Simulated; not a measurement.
## TiClO: which magnetic order is lowest

Aim: find out whether TiClO carries moments, and which collinear order costs least.

Program: an electronic-structure code. Level of theory: r²SCAN with U = 1.5 eV on Ti d; plane-wave spin-polarised DFT, collinear, default PAW files, self-consistent single point. Results are calculated unless marked as measured.

The database entry behind the starting cell differs from later determinations by our own check (old inner coordinates), so it need not match the best structure at ambient conditions.

## Step 1: Set-up

The structure is orthorhombic, space group Pmmn (No. 59). The conventional cell has a = 3.380 Å, b = 3.790 Å, c = 8.030 Å, α = 90.00°, β = 90.00°, γ = 90.00°. Ti has 4 O at 1.95 to 2.26 Å and 2 Cl at 2.32 Å nearest. Nearest to Cl lie 2 Ti at 2.32 Å. Nearest to O lie 4 Ti at 1.95 to 2.26 Å. Farther neighbours and most contacts between anions are not listed.

## Step 2: Run 1 (ferro ++)

The density is converged from the given moments; the state reached depends on that start.

All moments start parallel, the simplest order.

Input file input.yaml:

```yaml
crystal:
  lattice:
    - [3.38, 0.0, 0.0]
    - [0.0, 3.79, 0.0]
    - [0.0, 0.0, 8.03]
  atoms:
    - { symbol: Ti, position: [0.0, 0.5, 0.122], spin: 1.0 }
    - { symbol: Ti, position: [0.5, 0.0, 0.878], spin: 1.0 }
    - { symbol: Cl, position: [0.5, 0.5, 0.32] }
    - { symbol: Cl, position: [0.0, 0.0, 0.68] }
    - { symbol: O, position: [0.5, 0.5, 0.935] }
    - { symbol: O, position: [0.0, 0.0, 0.065] }
magnetization:
  spin_polarized: true
kpoints:
  mp_grid: { grid: [10, 8, 4] }
hamiltonian:
  xc: r2scan
  hubbard:
    sites: [{ species: Ti, l: d, u_eff: 1.5 }]
    projectors: ortho-atomic
scf:
  occupations: { method: fermi_dirac, width: 0.02 }
checkpoint:
  write: ground.run
  compress: false
  write_wavefunctions: false
  write_every: 100000
```

Run with:

```
$ dft run input.yaml --threads 4 --pin off --max-ram 8192MiB --backend cpu --events-out ev --progress --plain --runs-dir out
```

Numbers of over 12 decimals in the logs are rounded to 6 here.

What it wrote:

```text
Engine: dft, aarch64-unknown-linux-gnu
Pseudopotentials: kind: paw
Pseudopotential: Ti, paw, valence charge 12, recommended cutoff 500 eV (meta_gga), Ti.paw
Pseudopotential: Cl, paw, valence charge 7, recommended cutoff 500 eV (meta_gga), Cl.paw
Pseudopotential: O, paw, valence charge 6, recommended cutoff 500 eV (meta_gga), O.paw
Functional definition: r2SCAN
  parameter k0 = 0.174
  parameter k1 = 0.065
  parameter a1 = 4.9479
  exchange = r2scan_x(k0 = k0, k1 = k1, a1 = a1)
  correlation = r2scan_c
Crystal: 6 atoms, lattice volume = 102.866 Å³
Basis set: ecut = 500 eV, 2605 PW (Γ), exchange–correlation on 100×120×240 points (64 copies of the dense FFT grid, shifted against one another)
Bands: 32, of which v1, the nominal top of the filled ones, is band 25 counted from 1 (24 counted from 0)
Symmetry: 8 space group operations
Space group: Pmmn (ITA 59), of the structure as read, at distance tolerance 4.7e-5 Å
Magnetic group: BNS 59.405 (UNI 503), of the structure as read, at distance tolerance 4.7e-5 Å
k-points: 90 of 320
Non-local potential: Ti, projectors of the file, l = 0: 3, l = 1: 2, l = 2: 3, l = 3: 1
Non-local potential: Cl, projectors of the file, l = 0: 2, l = 1: 2, l = 2: 2
Non-local potential: O, projectors of the file, l = 0: 2, l = 1: 2, l = 2: 1
PAW form: soft (Blöchl's): semilocal exchange-correlation on the pseudo side does not see the compensation charge
PAW frozen core: Ti, regenerated for the run's functional (the file was generated under x = pbe(κ = 0.804, μ = 0.219515), c = pbe(β = 0.066725))
PAW frozen core: Cl, regenerated for the run's functional (the file was generated under x = pbe(κ = 0.804, μ = 0.219515), c = pbe(β = 0.066725))
PAW frozen core: O, regenerated for the run's functional (the file was generated under x = pbe(κ = 0.804, μ = 0.219515), c = pbe(β = 0.066725))
PAW one-centre angular grid: Ti, 590 points (default); XC on 160 Gauss nodes
PAW one-centre angular grid: Cl, 302 points (default); XC on 160 Gauss nodes
PAW one-centre angular grid: O, 302 points (default); XC on 160 Gauss nodes
Initial density: superposition of atomic densities (chi_scale 0.1, normalization cell, long waves kept (reshape's long-wave potential 0.46 eV rms))
Starting moments: Σ|m| = 2 μB on 2 of 6 sites
Initial wavefunctions: pseudopotential atomic-orbital guess
Functional: x = r2scan, c = r2scan; τ floored in thin density (d = 2e-4 eV/Å³)
SCF iter   1: F=—  HF=-8324.295943 eV  |F-HF|=—  |Δ(HF+E_count)|=         —  Δρ=5.74e-2 (↑5.74e-2 ↓4.70e-2)  dr2=3.81e1  dr2_τ=2.31e-1  dr2_m=1.25e-1  M=2.000 μB ∫|m|=2.743 μB  β_m=1.00  ethr=3.10e-3  ⟨swp⟩=6.8  Hψ=25859  notcnv=0
preconditioner: auto → Kerker (q_TF=auto, 2.419 Å⁻¹)  [metal: Δε(μ)=0.004 eV  Ē_g=8.709 eV  σ=0.020 eV  W_gap=0.05  n_scr=22 (ndim 8)  ℏωp=21.2 eV  f_vac=0.078  D(μ)=8.65/eV (n_scr^D=100)]
spin=Collinear: Kerker preconditioning applied to the charge; magnetization (m = ρ↑ − ρ↓) channel mixes plain (no charge-response kernel on spin).
SCF iter   2: F=—  HF=-8322.065025 eV  |F-HF|=—  |Δ(HF+E_count)|=    2.23e0  Δρ=2.72e-2 (↑2.72e-2 ↓2.42e-2)  dr2=1.05e1  dr2_τ=4.44e-2  dr2_m=6.60e-2  M=2.000 μB ∫|m|=2.546 μB  β_m=0.30  ethr=3.10e-3  ⟨swp⟩=3.3  Hψ=13142  notcnv=0  defer=198  κ⁻¹=1.0e0(r=1)
SCF iter   3: F=—  HF=-8321.375864 eV  |F-HF|=—  |Δ(HF+E_count)|=   6.89e-1  Δρ=2.17e-2 (↑2.17e-2 ↓1.34e-2)  dr2=3.83e0  dr2_τ=1.43e-2  dr2_m=1.01e-1  M=2.000 μB ∫|m|=2.398 μB  β_m=0.30  ethr=3.10e-3  ⟨swp⟩=2.6  Hψ=10160  notcnv=0  defer=215  κ⁻¹=2.9e-2(r=2)
SCF iter   4: F=—  HF=-8321.075139 eV  |F-HF|=—  |Δ(HF+E_count)|=   3.01e-1  Δρ=1.65e-2 (↑1.65e-2 ↓1.06e-2)  dr2=1.17e0  dr2_τ=9.08e-3  dr2_m=8.08e-2  M=2.000 μB ∫|m|=2.322 μB  β_m=0.30  ethr=3.10e-3  ⟨swp⟩=2.3  Hψ=9035  notcnv=0  defer=235  κ⁻¹=3.6e-3(r=3)
SCF iter   5: F=—  HF=-8321.014308 eV  |F-HF|=—  |Δ(HF+E_count)|=   6.08e-2  Δρ=1.19e-2 (↑1.19e-2 ↓1.10e-2)  dr2=3.27e-1  dr2_τ=4.46e-3  dr2_m=7.68e-2  M=2.000 μB ∫|m|=2.291 μB  β_m=0.30  ethr=2.35e-3  ⟨swp⟩=2.3  Hψ=8794  notcnv=0  defer=270  κ⁻¹=7.2e-4(r=4)
SCF iter   6: F=—  HF=-8321.181754 eV  |F-HF|=—  |Δ(HF+E_count)|=   1.67e-1  Δρ=1.01e-2 (↑8.62e-3 ↓1.01e-2)  dr2=1.11e-1  dr2_τ=2.37e-3  dr2_m=5.51e-2  M=2.000 μB ∫|m|=2.271 μB  β_m=0.30  ethr=6.54e-4  ⟨swp⟩=2.8  Hψ=9937  notcnv=0  defer=307  κ⁻¹=3.7e-4(r=5)
SCF iter   7: F=—  HF=-8321.328324 eV  |F-HF|=—  |Δ(HF+E_count)|=   1.47e-1  Δρ=7.08e-3 (↑5.44e-3 ↓7.08e-3)  dr2=3.59e-2  dr2_τ=9.73e-4  dr2_m=3.21e-2  M=2.000 μB ∫|m|=2.252 μB  β_m=0.30  ethr=2.22e-4  ⟨swp⟩=2.6  Hψ=9225  notcnv=0  defer=333  κ⁻¹=2.6e-5(r=6)
SCF iter   8: F=—  HF=-8321.395397 eV  |F-HF|=—  |Δ(HF+E_count)|=   6.71e-2  Δρ=4.68e-3 (↑4.56e-3 ↓4.68e-3)  dr2=4.79e-3  dr2_τ=4.31e-4  dr2_m=1.91e-2  M=2.000 μB ∫|m|=2.230 μB  β_m=1.20  ethr=7.18e-5  ⟨swp⟩=3.2  Hψ=10720  notcnv=0  defer=361
Mixer restart at iter 8: flushing history
spin-set hold released at iteration 8 (site moments contracting): the magnetisation degrees of freedom join the quasi-Newton model from the next iteration; the mixer history was flushed
SCF iter   9: F=—  HF=-8321.435958 eV  |F-HF|=—  |Δ(HF+E_count)|=   4.06e-2  Δρ=9.87e-4 (↑9.87e-4 ↓7.61e-4)  dr2=3.23e-3  dr2_τ=5.03e-5  dr2_m=1.71e-4  M=2.000 μB ∫|m|=2.201 μB  β_m=1.20  ethr=9.57e-6  ⟨swp⟩=3.3  Hψ=11490  notcnv=0  defer=361  κ⁻¹=1.0e0(r=1)
[...]
SCF iter  17: F=—  HF=-8321.469710 eV  |F-HF|=—  |Δ(HF+E_count)|=   1.70e-6  Δρ=1.44e-5 (↑1.25e-5 ↓1.44e-5)  dr2=1.47e-6  dr2_τ=5.68e-9  dr2_m=1.80e-8  M=2.000 μB ∫|m|=2.162 μB  β_m=1.20  ethr=8.14e-9  ⟨swp⟩=2.2  Hψ=7932  notcnv=0  defer=408  κ⁻¹=2.5e-5(r=8)
SCF iter  18: F=—  HF=-8321.469710 eV  |F-HF|=—  |Δ(HF+E_count)|=   1.55e-7  Δρ=7.42e-6 (↑6.37e-6 ↓7.42e-6)  dr2=5.25e-7  dr2_τ=2.65e-9  dr2_m=6.30e-9  M=2.000 μB ∫|m|=2.162 μB  β_m=1.20  ethr=2.95e-9  ⟨swp⟩=2.3  Hψ=8363  notcnv=0  defer=406  κ⁻¹=1.8e-5(r=8)
SCF iter  19: F=—  HF=-8321.469710 eV  |F-HF|=—  |Δ(HF+E_count)|=   8.46e-9  Δρ=5.51e-6 (↑5.48e-6 ↓5.51e-6)  dr2=2.62e-7  dr2_τ=1.42e-9  dr2_m=1.35e-9  M=2.000 μB ∫|m|=2.162 μB  β_m=1.20  ethr=1.05e-9  ⟨swp⟩=2.0  Hψ=7234  notcnv=0  defer=405  κ⁻¹=1.7e-4(r=8)
SCF iter  20: F=—  HF=-8321.469710 eV  |F-HF|=—  |Δ(HF+E_count)|=   5.71e-8  Δρ=3.93e-6 (↑3.87e-6 ↓3.93e-6)  dr2=1.31e-7  dr2_τ=6.23e-10  dr2_m=8.56e-10  M=2.000 μB ∫|m|=2.162 μB  β_m=1.20  ethr=5.25e-10  ⟨swp⟩=2.0  Hψ=7332  notcnv=0  defer=405  κ⁻¹=1.4e-4(r=8)
SCF iter  21: F=-8321.469710 eV  HF=-8321.469710 eV  |F-HF|=6.40e-8  |Δ(HF+E_count)|=   9.67e-9  Δρ=2.90e-6 (↑2.90e-6 ↓2.74e-6)  dr2=5.27e-8  dr2_τ=3.92e-10  dr2_m=6.54e-10  M=2.000 μB ∫|m|=2.162 μB  ethr=2.00e-10  ⟨swp⟩=2.9  Hψ=11582  notcnv=0
SCF 1 converged in 21 iterations: F = -8321.469710 eV  dr2 = 5.27e-8
  greatest PAW one-centre occupation: 1.002 electrons in one spin orbital (limit 2), on the Ti atom at site 1 (counted from 0), in its partial waves of l = 1
Symmetry: 4 space group operations
k-points: 90 of 320 (time reversal used)
Initial density: read from a saved state, or passed on in memory by an earlier SCF of this step, an earlier step, the calling program or the single point that the run made first
Starting moments: Σ|m| = 2 μB on 2 of 6 sites; this step starts from the density that it was given
Initial wavefunctions: those read from a saved state, or passed on in memory by an earlier step or the calling program
iter 1 solved again at ethr=1.04e-10 eV; its pass at ethr=2.00e-6 eV (dr2=5.18e-8 eV) is discarded
SCF iter   1: F=-8321.469710 eV  HF=-8321.469710 eV  |F-HF|=6.30e-8  |Δ(HF+E_count)|=         —  Δρ=2.90e-6 (↑2.90e-6 ↓2.74e-6)  dr2=5.17e-8  dr2_τ=3.91e-10  dr2_m=6.58e-10  M=2.000 μB ∫|m|=2.162 μB  ethr=1.04e-10  ⟨swp⟩=1.0  Hψ=33963  notcnv=0
preconditioner: auto → Resta (q_TF=auto, 2.419 Å⁻¹)  ε∞=5.0  [insulator: Δε(μ)=1.326 eV  Ē_g=10.643 eV  σ=0.020 eV  W_gap=1.00  n_scr=22 (ndim 8)  ℏωp=21.3 eV  f_vac=0.128  D(μ)=0.00/eV (n_scr^D=0)  ε∞_Penn≈5.0]
spin=Collinear: Resta preconditioning applied to the charge; magnetization (m = ρ↑ − ρ↓) channel mixes plain (no charge-response kernel on spin).
SCF iter   2: F=-8321.457996 eV  HF=-8321.457996 eV  |F-HF|=2.99e-7  |Δ(HF+E_count)|=   1.17e-2  Δρ=2.29e-3 (↑2.29e-3 ↓1.17e-3)  dr2=5.07e-3  dr2_τ=1.51e-4  dr2_m=3.55e-4  M=2.000 μB ∫|m|=2.159 μB  ethr=2.00e-6  ⟨swp⟩=1.0  Hψ=32979  notcnv=0
SCF iter   3: F=-8321.469672 eV  HF=-8321.469699 eV  |F-HF|=2.65e-5  |Δ(HF+E_count)|=   1.17e-2  Δρ=1.21e-4 (↑1.21e-4 ↓8.15e-5)  dr2=3.80e-5  dr2_τ=5.44e-7  dr2_m=2.92e-6  M=2.000 μB ∫|m|=2.162 μB  ethr=2.00e-6  ⟨swp⟩=1.0  Hψ=16866  notcnv=0
SCF iter   4: F=-8321.469710 eV  HF=-8321.469710 eV  |F-HF|=8.13e-9  |Δ(HF+E_count)|=   1.14e-5  Δρ=2.63e-6 (↑2.63e-6 ↓2.45e-6)  dr2=1.60e-8  dr2_τ=3.80e-10  dr2_m=2.45e-9  M=2.000 μB ∫|m|=2.162 μB  ethr=2.00e-10  ⟨swp⟩=2.2  Hψ=13890  notcnv=0
SCF 2 converged in 4 iterations: F = -8321.469710 eV  dr2 = 1.60e-8
an SCF along what the orbitals of the run's state read of its open shells (or to have them read: on a GPU, or by another smearing), with 4 of the crystal's symmetry operations given up, reached no lower state that the run goes on to. This is no proof of a minimum
this state was not tested for a lower state beside it, because the mixer in use, unlike msr1, does not test its closes by its own steps (another_mixer; see scf.mixing.algorithm and scf.lower_state_search)
SCF converged after 21 iterations
Magnetization: 2.0000 μB (26.0000 up, 24.0000 down)
Absolute magnetization: 2.1405 μB (∫|ρ↑−ρ↓|, with the PAW one-centre terms)
Spin contamination: 0.0075 ħ² per cell (⟨S²⟩ above its minimum at these occupations)
Per-site moments (μB) at R_I (Å): [(0.689932, 0.804166), (0.689932, 0.804166), (0.00869784, 0.957143), (0.00869784, 0.957143), (-0.017172, 0.804166), (-0.017172, 0.804166)]
Free energy (F): -8321.469710 eV
Harris-Foulkes:  -8321.469710 eV  (|F-HF|=6.40e-8)
Internal energy: -8321.469710 eV  (E = F + TS)
E sigma→0 (E₀):  -8321.469710 eV
Fermi energy:    7.542890 eV
--- Per-component energies (eV) ---
  E_band       = -567.627987
  E_kinetic    = 1223.848235
  E_local      = -5443.520759  (includes V_loc(G=0)·N_el)
  E_nonlocal   = 166.385309
  E_hartree    = 2306.773769
  E_xc         = -544.032005
  E_vxc        = -750.132508  (∫ρ·V_xc dr)
  E_hubbard    = 1.758442  (on-site DFT+U / exact-exchange correction)
  E_vhub       = -0.079356  (the Hubbard potential's part of the band-sum identity)
  E_paw        = -3766.734926  (= ΣΔE_a)
  E_vpaw       = -423.550860  (= ΣTr[D̂ρ^β])
  E_aug_tail   = 0.002394  (compensation charges beyond the density's cutoff)
  E_vtau       = 45.882928  (kinetic-family band-sum trace: ∫τ·v_τ [+ j·A + Jᵃ·Aᵃ] dr)
  E_ewald      = -2265.106559
  E_core_change = -0.843610  (= ΣΔE_core)
  E_smearing   = -0.000000  (= −TS)
  E_closure    = -0.000000  (closes the sum)
  Σ components = -8321.469710   (vs F -8321.469710, Δ=0.00e0)
Occupation matrices written to <dir>
```

It took 1.9 min on 4 threads of Arm Neoverse V1, shared host; peak memory 2.1 GiB.

Reading the cycles: dr2 is the Hartree energy of the density residual (eV), the measure of convergence; HF is the Harris–Foulkes estimate of the energy, which meets the free energy F at convergence.

Site moment by atom:

| atom | site moment (μB) |
| --- | --- |
| Ti1 | 0.690 |
| Ti2 | 0.690 |
| Cl3 | 0.009 |
| Cl4 | 0.009 |
| O5 | -0.017 |
| O6 | -0.017 |

The run ends ferromagnetic, with moments up to 0.690 μB.

## Step 3: Start 2: antiferro +−

Now an order with opposed moments, at the same cutoff and smearing.

The shells start from the occupation matrices of the lowest run so far, in the hope that the orders share one orbital state.

Input file input.yaml:

```yaml
crystal:
  lattice:
    - [3.38, 0.0, 0.0]
    - [0.0, 3.79, 0.0]
    - [0.0, 0.0, 8.03]
  atoms:
    - { symbol: Ti, position: [0.0, 0.5, 0.122], spin: 1.0 }
    - { symbol: Ti, position: [0.5, 0.0, 0.878], spin: -1.0 }
    - { symbol: Cl, position: [0.5, 0.5, 0.32] }
    - { symbol: Cl, position: [0.0, 0.0, 0.68] }
    - { symbol: O, position: [0.5, 0.5, 0.935] }
    - { symbol: O, position: [0.0, 0.0, 0.065] }
magnetization:
  spin_polarized: true
kpoints:
  mp_grid: { grid: [10, 8, 4] }
hamiltonian:
  xc: r2scan
  hubbard:
    occupation_matrices:
      a0_more:
        matrix:
          - [0.8276, 0.0, 0.0, -0.2989, 0.0]
          - [0.0, 0.1984, 0.0, 0.0, 0.0]
          - [0.0, 0.0, 0.1336, 0.0, 0.0]
          - [-0.2989, 0.0, 0.0, 0.4172, 0.0]
          - [0.0, 0.0, 0.0, 0.0, 0.1202]
      a0_less:
        matrix:
          - [0.0933, 0.0, 0.0, 0.0644, 0.0]
          - [0.0, 0.1923, 0.0, 0.0, 0.0]
          - [0.0, 0.0, 0.1159, 0.0, 0.0]
          - [0.0644, 0.0, 0.0, 0.1926, 0.0]
          - [0.0, 0.0, 0.0, 0.0, 0.1063]
      a1_more:
        matrix:
          - [0.8276, 0.0, 0.0, -0.2989, 0.0]
          - [0.0, 0.1984, 0.0, 0.0, 0.0]
          - [0.0, 0.0, 0.1336, 0.0, 0.0]
          - [-0.2989, 0.0, 0.0, 0.4172, 0.0]
          - [0.0, 0.0, 0.0, 0.0, 0.1202]
      a1_less:
        matrix:
          - [0.0933, 0.0, 0.0, 0.0644, 0.0]
          - [0.0, 0.1923, 0.0, 0.0, 0.0]
          - [0.0, 0.0, 0.1159, 0.0, 0.0]
          - [0.0644, 0.0, 0.0, 0.1926, 0.0]
          - [0.0, 0.0, 0.0, 0.0, 0.1063]
    sites:
      - { site: 0, l: d, u_eff: 1.5, starting_ns: [{ spin: up, occupation_matrix: a0_more }, { spin: down, occupation_matrix: a0_less }] }
      - { site: 1, l: d, u_eff: 1.5, starting_ns: [{ spin: up, occupation_matrix: a1_less }, { spin: down, occupation_matrix: a1_more }] }
    projectors: ortho-atomic
scf:
  occupations: { method: fermi_dirac, width: 0.02 }
  lower_state_search: "off"
checkpoint:
  write: ground.run
  compress: false
  write_wavefunctions: false
  write_every: 100000
```

What it wrote:

```text
[...]
Crystal: 6 atoms, lattice volume = 102.866 Å³
Basis set: ecut = 500 eV, 2605 PW (Γ), exchange–correlation on 100×120×240 points (64 copies of the dense FFT grid, shifted against one another)
Bands: 32, of which v1, the nominal top of the filled ones, is band 25 counted from 1 (24 counted from 0)
Symmetry: 4 space group operations
[...]
k-points: 90 of 320 (time reversal used)
[...]
Starting moments: Σ|m| = 2 μB on 2 of 6 sites
Starting magnetic order: antiferromagnet; an inversion exchanges its spin sublattices: spin-degenerate at every k-point
[...]
SCF iter   1: F=-8292.600963 eV  HF=-8324.678687 eV  |F-HF|=3.21e1  |Δ(HF+E_count)|=         —  Δρ=5.64e-2 (↑5.64e-2 ↓5.64e-2)  dr2=3.59e1  dr2_τ=2.37e-1  dr2_m=3.83e-1  M=-0.000 μB ∫|m|=2.534 μB  β_m=1.00  ethr=3.10e-3  ⟨swp⟩=6.5  Hψ=25485  notcnv=0
[...]
SCF iter  16: F=-8321.468922 eV  HF=-8321.468922 eV  |F-HF|=7.01e-9  |Δ(HF+E_count)|=   2.53e-7  Δρ=1.18e-6 (↑1.18e-6 ↓1.18e-6)  dr2=3.68e-9  dr2_τ=6.81e-11  dr2_m=3.59e-10  M=0.000 μB ∫|m|=2.182 μB  ethr=6.11e-11  ⟨swp⟩=2.9  Hψ=11806  notcnv=0
SCF 1 converged in 16 iterations: F = -8321.468922 eV  dr2 = 3.68e-9
[...]
SCF converged after 16 iterations
Magnetization: 0.0000 μB (25.0000 up, 25.0000 down)
Absolute magnetization: 2.1595 μB (∫|ρ↑−ρ↓|, with the PAW one-centre terms)
[...]
Per-site moments (μB) at R_I (Å): [(0.685600, 0.804166), (-0.685600, 0.804166), (0.00917099, 0.957143), (-0.00917098, 0.957143), (0.041310, 0.804166), (-0.041310, 0.804166)]
Free energy (F): -8321.468922 eV
[...]
Internal energy: -8321.468922 eV  (E = F + TS)
E sigma→0 (E₀):  -8321.468922 eV
Fermi energy:    7.634191 eV
[...]
--- Specified on-site occupations, and those of the state reported ---
  electrons in the specified blocks: 4.7948 specified, 4.7929 found
  site 0 (l=d) ↑: largest change of an orbital's occupation 0.0039; electrons 1.6970 specified, 1.6927 found; spectral distance 0.0041
  site 1 (l=d) ↓: largest change of an orbital's occupation 0.0039; electrons 1.6970 specified, 1.6927 found; spectral distance 0.0041
[...]
Occupation matrices written to <dir>
```

Run time: 58 s. Hardware: 4 threads; peak memory 1.1 GiB; 3.8 min of CPU time.

Site moment by atom:

| atom | site moment (μB) |
| --- | --- |
| Ti1 | 0.686 |
| Ti2 | -0.686 |
| Cl3 | 0.009 |
| Cl4 | -0.009 |
| O5 | 0.041 |
| O6 | -0.041 |

The run ends antiferromagnetic, with moments up to 0.686 μB, 0.131 meV an atom above the first run in free energy.

## Step 4: Start 3: antiferro q=(0,1/2,0) +−+−

Wavevectors q are in fractions of the reciprocal vectors of the first cell as typed.

To compare like with like, the orbital state of the lowest run so far is carried over.

The cell is doubled to 12 atoms to hold this order.

input.yaml: that of step 3 with these lines changed.

```diff
@@ -3,11 +3,17 @@
     - [3.38, 0.0, 0.0]
-    - [0.0, 3.79, 0.0]
+    - [0.0, 7.58, 0.0]
     - [0.0, 0.0, 8.03]
   atoms:
-    - { symbol: Ti, position: [0.0, 0.5, 0.122], spin: 1.0 }
-    - { symbol: Ti, position: [0.5, 0.0, 0.878], spin: -1.0 }
-    - { symbol: Cl, position: [0.5, 0.5, 0.32] }
+    - { symbol: Ti, position: [0.0, 0.25, 0.122], spin: 1.0 }
+    - { symbol: Ti, position: [0.0, 0.75, 0.122], spin: -1.0 }
+    - { symbol: Ti, position: [0.5, 0.0, 0.878], spin: 1.0 }
+    - { symbol: Ti, position: [0.5, 0.5, 0.878], spin: -1.0 }
+    - { symbol: Cl, position: [0.5, 0.25, 0.32] }
+    - { symbol: Cl, position: [0.5, 0.75, 0.32] }
     - { symbol: Cl, position: [0.0, 0.0, 0.68] }
-    - { symbol: O, position: [0.5, 0.5, 0.935] }
+    - { symbol: Cl, position: [0.0, 0.5, 0.68] }
+    - { symbol: O, position: [0.5, 0.25, 0.935] }
+    - { symbol: O, position: [0.5, 0.75, 0.935] }
     - { symbol: O, position: [0.0, 0.0, 0.065] }
+    - { symbol: O, position: [0.0, 0.5, 0.065] }
 magnetization:
@@ -15,3 +21,3 @@
 kpoints:
-  mp_grid: { grid: [10, 8, 4] }
+  mp_grid: { grid: [10, 4, 4] }
 hamiltonian:
@@ -50,3 +56,5 @@
       - { site: 0, l: d, u_eff: 1.5, starting_ns: [{ spin: up, occupation_matrix: a0_more }, { spin: down, occupation_matrix: a0_less }] }
-      - { site: 1, l: d, u_eff: 1.5, starting_ns: [{ spin: up, occupation_matrix: a1_less }, { spin: down, occupation_matrix: a1_more }] }
+      - { site: 1, l: d, u_eff: 1.5, starting_ns: [{ spin: up, occupation_matrix: a0_less }, { spin: down, occupation_matrix: a0_more }] }
+      - { site: 2, l: d, u_eff: 1.5, starting_ns: [{ spin: up, occupation_matrix: a1_more }, { spin: down, occupation_matrix: a1_less }] }
+      - { site: 3, l: d, u_eff: 1.5, starting_ns: [{ spin: up, occupation_matrix: a1_less }, { spin: down, occupation_matrix: a1_more }] }
     projectors: ortho-atomic
```

What it wrote:

```text
[...]
Crystal: 12 atoms, lattice volume = 205.732 Å³
Basis set: ecut = 500 eV, 5223 PW (Γ), exchange–correlation on 100×240×240 points (64 copies of the dense FFT grid, shifted against one another)
Bands: 64, of which v1, the nominal top of the filled ones, is band 50 counted from 1 (49 counted from 0)
Symmetry: 4 space group operations
[...]
k-points: 60 of 160
[...]
Free energy (F): -16642.936300 eV
[...]
Internal energy: -16642.936300 eV  (E = F + TS)
E sigma→0 (E₀):  -16642.936300 eV
Fermi energy:    7.663226 eV
[...]
--- Specified on-site occupations, and those of the state reported ---
  electrons in the specified blocks: 9.5896 specified, 9.5879 found
[...]
Occupation matrices written to <dir>
[key lines of the parts left out:]
SCF converged after 18 iterations
Magnetization: 0.0000 μB (50.0000 up, 50.0000 down)
```

Run time: 62 s. Hardware: 4 threads; peak memory 2.3 GiB.

Site moment by atom:

| atom | site moment (μB) |
| --- | --- |
| Ti1 | 0.688 |
| Ti2 | -0.688 |
| Ti3 | 0.688 |
| Ti4 | -0.688 |
| Cl5 | 0.009 |
| Cl6 | -0.009 |
| Cl7 | 0.009 |
| Cl8 | -0.009 |
| O9 | 0.013 |
| O10 | -0.013 |
| O11 | 0.013 |
| O12 | -0.013 |

The run ends antiferromagnetic, with moments up to 0.688 μB, 0.260 meV an atom above the first run in free energy.

(Part 1 of 3 ends here.)

[Logs and program files are shortened in this print: banners, set-up blocks, solver, clock and traceback lines can be left out without a mark of their own.]

[Logs are printed without paths, hosts, clocks, repeated set-up lines and the standing remarks that a program may print on its own settings, such as how far it seeks lower states.]

[Hosts, paths, dates, database ids (printed as entryN), source tags and the programs' standing remarks are cut or masked in the printed files.]

[Where a cell is said to come from a database of computed structures, the database is the Materials Project.]
